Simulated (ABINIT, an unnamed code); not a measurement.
# K2NaAlH6 (Fm-3m): Bethe-Salpeter spectra with ABINIT, part 2 of 3

Wanted: excitons and ε₂ of K2NaAlH6 (Fm-3m), with cost.

ABINIT 10.8.3 and the unnamed code; LDA and many-body steps on it, plane waves. Known limits of the many-body steps: not at the basis limit; coarse k mesh; bindings not settled in the k mesh.

So far. Step 5 (Excitons): The lowest state lies at 3.704 eV, 0.922 eV under the direct gap. Step 6 (Triplet (no exchange term)): The lowest triplet lies at 3.640 eV; without spin-orbit coupling triplets are dark, so no spectrum is read.

## Step 7: Beyond Tamm-Dancoff

Level of this step: Bethe-Salpeter equation on LDA with a scissors shift, plane waves, norm-conserving pseudopotentials (ABINIT).

Contents of run.abi:

```
acell 3*1.0 Angstrom
rprim 
  0.000000000000 4.014033150000 4.014033150000
  4.014033150000 0.000000000000 4.014033150000
  4.014033150000 4.014033150000 0.000000000000
ntypat 4
znucl 19 11 13 1
natom 10
typat 1 1 2 3 4 4 4 4 4 4
xred 
  0.250000000000 0.250000000000 0.250000000000
  0.750000000000 0.750000000000 0.750000000000
  0.500000000000 0.500000000000 0.500000000000
  0.000000000000 0.000000000000 0.000000000000
  0.219525020000 0.780474980000 0.219525020000
  0.219525020000 0.780474980000 0.780474980000
  0.780474980000 0.219525020000 0.780474980000
  0.780474980000 0.219525020000 0.219525020000
  0.780474980000 0.780474980000 0.219525020000
  0.219525020000 0.219525020000 0.780474980000
pp_dirpath "pseudos"
pseudos "K.upf, Na.upf, Al.upf, H.upf"
ecut 38
ngkpt 2 2 2
nshiftk 1
shiftk 0 0 0
kptopt 1
chksymbreak 0
istwfk *1
occopt 1
irdwfk 1
optdriver 99
bs_calctype 1
mbpt_sciss 2.116 eV
bs_loband 14
nband 20
bs_exchange_term 1
bs_coulomb_term 11
bs_coupling 1
bs_algorithm 1
bs_freq_mesh 0 9 0.05 eV
zcut 0.15 eV
ecuteps 3.6
ecutwfn 19
inclvkb 2
irdscr 1
indata_prefix "in"
outdata_prefix "out"
tmpdata_prefix "tmp"
```

On the command line:

```sh
$ OMP_NUM_THREADS=1 mpirun -n 4 abinit run.abi > log
```

Numbers of over 12 decimals in the logs are rounded to 6 here.

What it wrote:

```text
.Version 10.8.3 of ABINIT. v10.8.2 released Aug 2026.

 Symmetries : space group Fm -3 m (#225); Bravais cF (face-center cubic)
[... echo of the input left out ...]
== DATASET  1 ==================================================================
-   mpi_nproc: 4, omp_nthreads: 1 (-1 if OMP is not activated)

--- !DatasetInfo
iteration_state: {dtset: 1, }
dimensions: {natom: 10, nkpt: 3, mband: 20, nsppol: 1, nspinor: 1, nspden: 1, mpw: 3479, }
cutoff_energies: {ecut:  19.0, pawecutdg:  -1.0, }
electrons: {nelect:   3.60000000E+01, charge:   0.00000000E+00, occopt:   1.00000000E+00, tsmear:   1.00000000E-02, }

 Exciton: Calculation of dielectric properties by solving the Bethe-Salpeter equation
 in frequency domain and reciprocal space on a transitions basis set.
 Based on a program developed by L. Reining, V. Olevano, F. Sottile,
 S. Albrecht, and G. Onida. Incorporated in ABINIT by M. Giantomassi.

.Using double precision arithmetic ; gwpc =  8

[... cell and pseudopotentials left out ...]
--------------------------------------------------------------------------------

 ==== K-mesh for the wavefunctions ====
 Number of points in the irreducible wedge :     3
[... list of points left out ...]
 Together with 48 symmetry operations and time-reversal symmetry
 yields     8 points in the full Brillouin Zone.

 ==== Q-mesh for the screening function ====
 Number of points in the irreducible wedge :     3
[... list of points left out ...]
 Together with 48 symmetry operations and time-reversal symmetry
 yields     8 points in the full Brillouin Zone.

 vcoul_init : cutoff-mode = AUXILIARY_FUNCTION
 q-points for optical limit:   1
     1)      0.000010    0.000020    0.000030
 setmesh: FFT mesh size selected  =    30x   30x   30
[...]
q = (  0.000000  1.394021  0.000000) [r.l.u.]
 q = (  0.000000  0.000000  1.394021) [r.l.u.]
 q = (  0.000000  1.207258  1.207258) [r.l.u.]
 q = (  1.207258  0.000000  1.207258) [r.l.u.]
 q = (  1.207258  1.207258  0.000000) [r.l.u.]
 Number of electrons calculated from density =   35.9672; Expected =   36.0000
 average of density, n =  0.041204
 r_s =    1.7961
 omega_plasma =   19.5805 [eV]

. Writing resonant excitonic Hamiltonian on file out_BSR; file size=   0.00 [Gb].
. Writing coupling excitonic Hamiltonian on file out_BSC; file size=   0.00 [Gb].
. Direct diagonalization of the full excitonic Hamiltonian, Matrix size= 160
. Using LAPACK sequential version to solve FHv = ev with H positive definite.
 First excitonic eigenvalue:    3.72 [eV].
 Last  excitonic eigenvalue:    9.82 [eV].

 GW  direct gap       4.63  0.00 [eV]
 EXC direct gap       3.72  0.00 [eV]
 EXC binding energy   0.91  0.00 [eV]

 Excitonic eigenvalues up to the GW energy gap [eV]
 81 (  3.72  0.00)
 82 (  3.72  0.00)
 83 (  4.41  0.00)
 84 (  4.42  0.00)
 85 (  4.45  0.00)

 Macroscopic dielectric function:
 omega [eV] <KS_RPA_nlf>  <GW_RPA_nlf>  <BSE>
   0.0000   2.7774   0.0000   2.2578   0.0000   2.4574   0.0000
   0.0500   2.7776   0.0010   2.2578   0.0004   2.4575   0.0006
   0.1000   2.7781   0.0021   2.2580   0.0007   2.4578   0.0012
[...]
0.4000   2.7885   0.0084   2.2616   0.0029   2.4638   0.0048
   0.4500   2.7914   0.0095   2.2626   0.0033   2.4655   0.0054

 Writing KS-RPA macroscopic dielectric function without local fields to file: out_RPA_NLF_MDF
 Writing GW-RPA macroscopic dielectric function without local fields to file: out_GW_NLF_MDF
 Writing EXC Macroscopic dielectric function to file: out_EXC_MDF

== END DATASET(S) ==============================================================
================================================================================

 -outvars: echo values of variables after computation  --------
           etotal      0.0000000000E+00
            nband          20
             nkpt           3
          spgroup         225
 [... the other variables as echoed above ...]

 Calculation completed.
```

Hardware: 4 MPI ranks of Arm Neoverse N1, shared host.

This step gave:

| Property | Result |
| --- | --- |
| direct gap of the transition levels | 4.626 eV |
| transitions in the window | 80 |
| lowest state | 3.72 eV |
| binding of the lowest state below the direct gap | 0.9064 eV |
| Coulomb term of one mesh cell | 1.074 eV |

The binding is 0.84 times the screened Coulomb term of one mesh cell (1.07 eV), so it is not shown settled.

The lowest state lies at 3.720 eV, 0.906 eV under the direct gap.

The ε₂ has structure finer than the step of the table below, so its rows give means over 0.5 eV, whole bins alone (the curve runs from 0 to 9 eV). Peaks (eV: height): BSE 5.80: 18.2, 6.80: 7.19; no electron-hole interaction 6.80: 14.1, 7.75: 11.6; Kohn-Sham, no shift 4.65: 14.2, 5.65: 11.7.

Mean over the three Cartesian directions of q; broadening 0.15 eV; transition window only. Limits: finite bands, cutoff and mesh; coarse k mesh; exciton not shown settled in the k mesh. ε₂ against photon energy; means over each step:

```csv
photon energy (eV),BSE,no electron-hole interaction,"Kohn-Sham, no shift"
0.5,0.00600,0.00363,0.0106
1.0,0.0125,0.00749,0.0225
1.5,0.0202,0.0118,0.0377
2.0,0.0300,0.0170,0.0593
2.5,0.0435,0.0234,0.0941
3.0,0.0637,0.0320,0.159
3.5,0.0974,0.0439,0.314
4.0,0.160,0.0619,0.919
4.5,0.307,0.0913,7.60
5.0,0.825,0.146,5.03
5.5,6.45,0.268,8.48
6.0,8.42,0.676,3.06
6.5,4.60,4.88,0.680
7.0,4.19,7.07,0.529
7.5,0.695,7.04,0.260
8.0,0.553,5.27,0.469
8.5,0.276,0.787,0.117
```

## Step 8: Dielectric constant by perturbation theory

This step: unnamed code; DFT, LDA, linear response to an electric field, plane waves, PAW.

ε∞ sets how strongly the crystal screens. Perturbation theory gives it with local fields and without a sum over empty bands.

Contents of input.yaml:

```yaml
crystal:
  lattice:
    - [0.0, 4.01403315, 4.01403315]
    - [4.01403315, 0.0, 4.01403315]
    - [4.01403315, 4.01403315, 0.0]
  atoms:
    - { symbol: K, position: [0.25, 0.25, 0.25] }
    - { symbol: K, position: [0.75, 0.75, 0.75] }
    - { symbol: Na, position: [0.5, 0.5, 0.5] }
    - { symbol: Al, position: [0.0, 0.0, 0.0] }
    - { symbol: H, position: [0.21952502, 0.78047498, 0.21952502] }
    - { symbol: H, position: [0.21952502, 0.78047498, 0.78047498] }
    - { symbol: H, position: [0.78047498, 0.21952502, 0.78047498] }
    - { symbol: H, position: [0.78047498, 0.21952502, 0.21952502] }
    - { symbol: H, position: [0.78047498, 0.78047498, 0.21952502] }
    - { symbol: H, position: [0.21952502, 0.21952502, 0.78047498] }
kpoints:
  mp_grid: { grid: [6, 6, 6] }
hamiltonian:
  xc: lda
scf:
  occupations: { method: fixed }
dielectric: {}
```

On the command line:

```sh
$ dft run input.yaml --threads 4 --pin off --max-ram 5529MiB --backend cpu --events-out ev --progress --plain --runs-dir out
```

What it wrote:

```text
Engine: dft, aarch64-unknown-linux-gnu
Pseudopotentials: kind: paw
Pseudopotential: K, paw, valence charge 9, recommended cutoff 420 eV (normal), K.paw
Pseudopotential: Na, paw, valence charge 9, recommended cutoff 420 eV (normal), Na.paw
Pseudopotential: Al, paw, valence charge 3, recommended cutoff 420 eV (normal), Al.paw
Pseudopotential: H, paw, valence charge 1, recommended cutoff 420 eV (normal), H.paw
[...]
site 5:
[...]
site 6:
[...]
site 7:
[...]
site 8:
[...]
0.00000    0.00000   -1.14331
    site 9:
        -0.71945    0.00000   -0.00000
         0.00000   -0.71945    0.00000
        -0.00000    0.00000   -1.14331
  Z* charge neutrality: 1.175e-5 e pre-enforcement
  k-mesh period / interband length: 34.1 Å / 1.41 Å = 24.24 at k = (0.0000, 0.0000, -0.5000), direct gap 4.029 eV — 14 or more, which is no proof of convergence
[key lines of the parts left out:]
SCF converged after 8 iterations
Free energy (F): -5068.624218 eV
Fermi energy:    2.736724 eV
```

It took 17 s on 4 threads; peak memory 0.67 GiB.

The field response gives a mean ε∞ of 3.44, which the model screening below takes as its input.

## Step 9: Model screening

This step: ABINIT 10.8.3; Bethe-Salpeter equation on LDA with a scissors shift, plane waves, norm-conserving pseudopotentials.

run.abi: that of step 7 with these lines changed.

```diff
@@ -35,8 +35,8 @@
 bs_loband 14
-nband 20
+nband 26
 bs_exchange_term 1
-bs_coulomb_term 11
-bs_coupling 1
-bs_algorithm 1
-bs_freq_mesh 0 9 0.05 eV
+bs_coulomb_term 21
+bs_coupling 0
+bs_algorithm 2
+bs_freq_mesh 0 11 0.1 eV
 zcut 0.15 eV
@@ -45,3 +45,6 @@
 inclvkb 2
-irdscr 1
+mdf_epsinf 3.44
+irdden 1
+bs_haydock_niter 300
+bs_haydock_tol -0.02 0
 indata_prefix "in"
```

On the command line:

```sh
$ OMP_NUM_THREADS=1 mpirun -n 4 abinit run.abi > log
```

What it wrote:

```text
.Version 10.8.3 of ABINIT. v10.8.2 released Aug 2026.

 Symmetries : space group Fm -3 m (#225); Bravais cF (face-center cubic)
[... echo of the input left out ...]
== DATASET  1 ==================================================================
-   mpi_nproc: 4, omp_nthreads: 1 (-1 if OMP is not activated)

--- !DatasetInfo
iteration_state: {dtset: 1, }
dimensions: {natom: 10, nkpt: 3, mband: 26, nsppol: 1, nspinor: 1, nspden: 1, mpw: 3479, }
cutoff_energies: {ecut:  19.0, pawecutdg:  -1.0, }
[...]
0.1000   3.7676   0.0028   3.0081   0.0010   3.4177   0.0018
   0.2000   3.7704   0.0056   3.0091   0.0020   3.4195   0.0036
[...]
0.8000   3.8273   0.0234   3.0297   0.0083   3.4563   0.0150
   0.9000   3.8439   0.0266   3.0356   0.0094   3.4670   0.0170

== END DATASET(S) ==============================================================
================================================================================

 -outvars: echo values of variables after computation  --------
           etotal      0.0000000000E+00
            nband          26
             nkpt           3
          spgroup         225
 [... the other variables as echoed above ...]

 Calculation completed.
```

Numbers from this step:

```yaml
direct_gap_of_the_transition_levels: 4.626 eV
transitions_in_the_window: 320
coulomb_term_of_one_mesh_cell: 1.176 eV
```

The ε₂ has structure finer than the step of the table below, so its rows give means over 0.25 eV, whole bins alone (the curve runs from 0 to 10.9 eV). Peaks (eV: height): BSE 5.700: 22.9, 6.500: 12.8, 9.200: 3.75; no electron-hole interaction 6.800: 14.5, 7.700: 12.8, 8.400: 5.02, 9.000: 4.35, 10.100: 5.43; Kohn-Sham, no shift 4.700: 14.0, 5.600: 13.1, 6.300: 5.01, 6.800: 4.47, 8.000: 5.53.

Mean over the three Cartesian directions of q; broadening 0.15 eV; transition window only. Limits: finite bands, cutoff and mesh; coarse k mesh; exciton not shown settled in the k mesh. ε₂ against photon energy; means over each step:

```csv
photon energy (eV),BSE,no electron-hole interaction,"Kohn-Sham, no shift"
0.25,0.00454,0.00255,0.00701
0.50,0.00922,0.00513,0.0142
0.75,0.0141,0.00780,0.0218
1.00,0.0192,0.0106,0.0301
1.25,0.0247,0.0135,0.0393
1.50,0.0309,0.0166,0.0498
1.75,0.0377,0.0200,0.0622
2.00,0.0457,0.0237,0.0773
2.25,0.0549,0.0278,0.0959
2.50,0.0659,0.0325,0.120
2.75,0.0792,0.0377,0.152
3.00,0.0958,0.0438,0.197
3.25,0.117,0.0509,0.262
3.50,0.145,0.0594,0.368
3.75,0.183,0.0696,0.555
4.00,0.237,0.0822,0.962
4.25,0.318,0.0980,2.18
4.50,0.450,0.118,7.67
4.75,0.688,0.145,10.7
5.00,1.21,0.183,5.28
5.25,2.72,0.237,9.22
5.50,9.79,0.320,12.1
5.75,17.5,0.460,9.60
6.00,6.79,0.736,3.96
6.25,6.18,1.42,4.26
6.50,11.3,4.21,2.99
6.75,8.68,11.5,3.63
7.00,4.06,6.85,2.72
7.25,2.31,6.45,1.21
7.50,2.54,11.5,1.02
7.75,1.71,11.9,2.06
8.00,2.44,5.79,4.54
8.25,1.37,3.81,2.47
8.50,0.766,3.85,1.75
8.75,0.891,2.92,1.76
9.00,2.35,3.72,1.67
9.25,3.12,1.64,0.683
9.50,1.59,1.03,0.523
9.75,1.08,1.31,0.396
10.00,1.36,3.64,0.224
10.25,1.36,3.73,0.218
10.50,0.688,1.87,0.457
10.75,0.638,1.62,0.873
```

## Step 10: Empty states on the mesh, 4×4×4 mesh, 40 bands

This step: DFT, LDA, plane waves, norm-conserving pseudopotentials.

run.abi: that of step 9 with these lines changed.

```diff
@@ -23,28 +23,15 @@
 ecut 38
-ngkpt 2 2 2
+ngkpt 4 4 4
 nshiftk 1
-shiftk 0 0 0
-kptopt 1
+shiftk 0.11 0.21 0.31
+kptopt 3
 chksymbreak 0
+iscf -2
+irdden 1
 istwfk *1
-occopt 1
-irdwfk 1
-optdriver 99
-bs_calctype 1
-mbpt_sciss 2.116 eV
-bs_loband 14
-nband 26
-bs_exchange_term 1
-bs_coulomb_term 21
-bs_coupling 0
-bs_algorithm 2
-bs_freq_mesh 0 11 0.1 eV
-zcut 0.15 eV
-ecuteps 3.6
-ecutwfn 19
-inclvkb 2
-mdf_epsinf 3.44
-irdden 1
-bs_haydock_niter 300
-bs_haydock_tol -0.02 0
+nband 40
+nbdbuf 4
+tolwfr 1e-09
+nstep 60
+prtvol 0
 indata_prefix "in"
```

What it wrote:

```text
.Version 10.8.3 of ABINIT. v10.8.2 released Aug 2026.

 Symmetries : space group Fm -3 m (#225); Bravais cF (face-center cubic)
[... echo of the input left out ...]
== DATASET  1 ==================================================================
-   mpi_nproc: 4, omp_nthreads: 1 (-1 if OMP is not activated)

--- !DatasetInfo
iteration_state: {dtset: 1, }
dimensions: {natom: 10, nkpt: 64, mband: 40, nsppol: 1, nspinor: 1, nspden: 1, mpw: 9789, }
cutoff_energies: {ecut:  38.0, pawecutdg:  -1.0, }
[...]
0.28470    0.34404    0.34724    0.38393    0.38545    0.38729    0.43013    0.43103
   0.43143    0.44102    0.44170    0.45095    0.45298    0.57665    0.57701    0.57950
 prteigrs : prtvol=0 or 1, do not print more k-points.

== END DATASET(S) ==============================================================
================================================================================

 -outvars: echo values of variables after computation  --------
            nband          40
             nkpt          64
          spgroup         225
 [... the other variables as echoed above ...]

 Calculation completed.
```

This step gave:

```
gap                                                           : 2.128 eV
k of the valence top                                          : 0.0275, -0.4475, -0.4225
k of the conduction bottom                                    : 0.0275, 0.0525, 0.0775
least direct gap                                              : 2.584 eV
k points computed                                             : 64
lowest point of the top converged band, above the valence top : 10.05 eV
```

On this mesh the gap is 2.128 eV.

## Step 11: Denser, shifted k mesh (4×4×4)

This step: Bethe-Salpeter equation on LDA with a scissors shift, plane waves, norm-conserving pseudopotentials.

run.abi: that of step 10 with these lines changed.

```diff
@@ -28,10 +28,23 @@
 chksymbreak 0
-iscf -2
+istwfk *1
+occopt 1
+irdwfk 1
+optdriver 99
+bs_calctype 1
+mbpt_sciss 2.116 eV
+bs_loband 14
+nband 26
+bs_exchange_term 1
+bs_coulomb_term 21
+bs_coupling 0
+bs_algorithm 2
+bs_freq_mesh 0 11 0.1 eV
+zcut 0.15 eV
+ecuteps 3
+ecutwfn 19
+inclvkb 2
+mdf_epsinf 3.44
 irdden 1
-istwfk *1
-nband 40
-nbdbuf 4
-tolwfr 1e-09
-nstep 60
-prtvol 0
+bs_haydock_niter 300
+bs_haydock_tol -0.02 0
 indata_prefix "in"
```

What it wrote:

```text
.Version 10.8.3 of ABINIT. v10.8.2 released Aug 2026.

 Symmetries : space group Fm -3 m (#225); Bravais cF (face-center cubic)
[... echo of the input left out ...]
== DATASET  1 ==================================================================
-   mpi_nproc: 4, omp_nthreads: 1 (-1 if OMP is not activated)

--- !DatasetInfo
iteration_state: {dtset: 1, }
dimensions: {natom: 10, nkpt: 64, mband: 26, nsppol: 1, nspinor: 1, nspden: 1, mpw: 3475, }
cutoff_energies: {ecut:  19.0, pawecutdg:  -1.0, }
[...]
0.1000   3.1394   0.0018   2.5894   0.0007   2.9290   0.0013
   0.2000   3.1412   0.0036   2.5901   0.0014   2.9303   0.0026
[...]
0.8000   3.1778   0.0150   2.6044   0.0058   2.9562   0.0106
   0.9000   3.1884   0.0170   2.6085   0.0065   2.9637   0.0120

== END DATASET(S) ==============================================================
================================================================================

 -outvars: echo values of variables after computation  --------
           etotal      0.0000000000E+00
            nband          26
             nkpt          64
          spgroup         225
 [... the other variables as echoed above ...]

 Calculation completed.
```

Numbers from this step:

```yaml
direct_gap_of_the_transition_levels: 4.700 eV
transitions_in_the_window: 2560
coulomb_term_of_one_mesh_cell: 0.5878 eV
```

Mean over the three Cartesian directions of q; broadening 0.15 eV; transition window only. Limits: finite bands, cutoff and mesh; exciton not shown settled in the k mesh. ε₂ against photon energy; read off at these points:

```csv
photon energy (eV),BSE,no electron-hole interaction,"Kohn-Sham, no shift"
0.00,0,0,0
0.30,0.00387,0.0021,0.0054
0.60,0.0078,0.0043,0.011
0.90,0.0120,0.0065,0.0170
1.20,0.0165,0.0089,0.0236
1.50,0.0214,0.0114,0.0312
1.80,0.0270,0.0142,0.0402
2.10,0.0335,0.0172,0.0513
2.40,0.0413,0.0206,0.0662
2.70,0.0507,0.0245,0.0869
2.90,0.0582,0.0274,0.105
3.20,0.0723,0.0324,0.165
3.50,0.0909,0.0384,0.242
3.80,0.117,0.0458,0.341
4.10,0.159,0.0552,0.481
4.40,0.225,0.0675,0.969
4.70,0.388,0.0860,2.58
5.00,0.696,0.110,3.24
5.30,1.04,0.167,7.19
5.60,1.93,0.242,7.72
5.90,5.30,0.343,7.17
6.20,11.9,0.471,7.32
6.50,11.5,0.935,5.20
6.60,12.4,1.23,4.79
6.80,7.84,2.46,4.30
7.10,5.04,3.13,3.97
7.40,3.69,6.99,3.23
7.70,3.23,7.66,2.80
8.00,2.19,7.21,3.00
8.20,2.13,7.12,2.19
8.50,1.99,6.19,1.60
8.80,1.65,4.55,1.54
9.10,1.56,4.25,1.09
9.40,1.54,3.54,0.885
9.70,1.04,2.82,0.752
10.00,0.861,3.17,0.445
10.30,0.910,2.24,0.241
10.60,0.694,1.62,0.133
10.90,0.605,1.55,0.122
```

## Step 12: Empty states on the mesh, 4×4×4 mesh, 40 bands

This step: DFT, LDA, plane waves, norm-conserving pseudopotentials.

run.abi: that of step 11 with these lines changed.

```diff
@@ -28,23 +28,10 @@
 chksymbreak 0
+iscf -2
+irdden 1
 istwfk *1
-occopt 1
-irdwfk 1
-optdriver 99
-bs_calctype 1
-mbpt_sciss 2.116 eV
-bs_loband 14
-nband 26
-bs_exchange_term 1
-bs_coulomb_term 21
-bs_coupling 0
-bs_algorithm 2
-bs_freq_mesh 0 11 0.1 eV
-zcut 0.15 eV
-ecuteps 3
-ecutwfn 19
-inclvkb 2
-mdf_epsinf 3.44
-irdden 1
-bs_haydock_niter 300
-bs_haydock_tol -0.02 0
+nband 40
+nbdbuf 4
+tolwfr 1e-09
+nstep 60
+prtvol 0
 indata_prefix "in"
```

What it wrote:

```text
.Version 10.8.3 of ABINIT. v10.8.2 released Aug 2026.

 Symmetries : space group Fm -3 m (#225); Bravais cF (face-center cubic)
[... echo of the input left out ...]
== DATASET  1 ==================================================================
-   mpi_nproc: 4, omp_nthreads: 1 (-1 if OMP is not activated)

--- !DatasetInfo
iteration_state: {dtset: 1, }
dimensions: {natom: 10, nkpt: 64, mband: 40, nsppol: 1, nspinor: 1, nspden: 1, mpw: 9789, }
cutoff_energies: {ecut:  38.0, pawecutdg:  -1.0, }
[...]
0.28470    0.34404    0.34724    0.38393    0.38545    0.38729    0.43013    0.43103
   0.43143    0.44102    0.44170    0.45095    0.45298    0.57665    0.57701    0.57950
 prteigrs : prtvol=0 or 1, do not print more k-points.

== END DATASET(S) ==============================================================
================================================================================

 -outvars: echo values of variables after computation  --------
            nband          40
             nkpt          64
          spgroup         225
 [... the other variables as echoed above ...]

 Calculation completed.
```

Hardware: 4 MPI ranks.

Numbers from this step:

| Quantity | Value |
| --- | --- |
| gap | 2.128 eV |
| k of the valence top | 0.0275, -0.4475, -0.4225 |
| k of the conduction bottom | 0.0275, 0.0525, 0.0775 |
| least direct gap | 2.584 eV |
| k points computed | 64 |
| lowest point of the top converged band, above the valence top | 10.05 eV |

On this mesh the gap is 2.128 eV.

(Continued in part 3 of 3.)

[Paths, hosts, dates, memory and timing lines, banners, echoed tables and standing remarks are left out of the program output.]

[Logs are printed without paths, hosts, clocks, repeated set-up lines and the standing remarks that a program may print on its own settings, such as how far it seeks lower states.]

[Runs of the session that timed out or met a known fault of the program may be left out.]

[Hosts, paths, dates, database ids (printed as entryN), source tags and the programs' standing remarks are cut or masked in the printed files.]

[G0W0 gaps are taken among the corrected bands and points alone; a level outside them can change the order at an edge.]

[Where the unnamed code stands beside ABINIT at settings called matched, ABINIT's density can come from a denser mesh and the files from another edition; pairs whose starting gaps differed by over 0.03 eV were left out, so agreement reads better than it is.]
